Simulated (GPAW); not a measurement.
# Calculated records

## Quasiparticle gap of MgF2 (Sellaite) in GPAW

It takes space group P4_2/mnm (No. 136, tetragonal). The conventional cell has a = 4.625 Å, b = 4.625 Å, c = 3.052 Å, α = 90.00°, β = 90.00°, γ = 90.00°. Nearest to Mg lie 6 F at 1.98 to 2.00 Å. Nearest to F lie 3 Mg at 1.98 to 2.00 Å. Farther neighbours and most contacts between anions are not listed.

```xyz
6
Lattice="4.6250 0.0000 0.0000 0.0000 4.6250 0.0000 0.0000 0.0000 3.0520" Properties=species:S:1:pos:R:3 pbc="T T T"
Mg    0.0000    0.0000    0.0000
Mg    2.3125    2.3125    1.5260
F     1.4014    1.4014    0.0000
F     0.9111    3.7139    1.5260
F     3.2236    3.2236    0.0000
F     3.7139    0.9111    1.5260
```

* method: DFT, LDA, plane waves, PAW (and 1 further level or step)
* program: GPAW 26.7.0
* settings of one run: cutoff 600 eV, GPAW PAW setups 1.2.1 data release, 4×4×6 k-mesh, nbands 429
* cost: 4 runs, 8.7 min in all on 4 MPI ranks of Arm Neoverse V2, shared host (the runs of this entry)
* notes: The cell and positions come from the Crystallography Open Database and are kept as given unless a step says otherwise. Bands and cutoff are finite, so the gap is not at the basis limit. The miss can reach some tenths of an eV and take either sign; the mesh is an error of its own.
* LDA gap: 6.77 eV, direct
* G0W0 gap on the mesh: 11.12 eV
* GW settings: 4×4×6 mesh, 194 bands, screening to 120 eV, Godby-Needs plasmon pole
* known limits: not at the basis limit

G0W0 moves the gap on the mesh from 6.77 eV to 11.12 eV (+4.35 eV), with Z of 0.82 and 0.89 at the edges. Only 1 of the mesh's irreducible points was corrected, so a valley elsewhere could overtake.

[Paths, hosts, dates, memory and timing lines, banners, echoed tables and standing remarks are left out of the program output.]

[Logs are printed without paths, hosts, clocks, repeated set-up lines and the standing remarks that a program may print on its own settings, such as how far it seeks lower states.]

[Runs of the session that timed out or met a known fault of the program may be left out.]

[Hosts, paths, dates, database ids (printed as entryN), source tags and the programs' standing remarks are cut or masked in the printed files.]
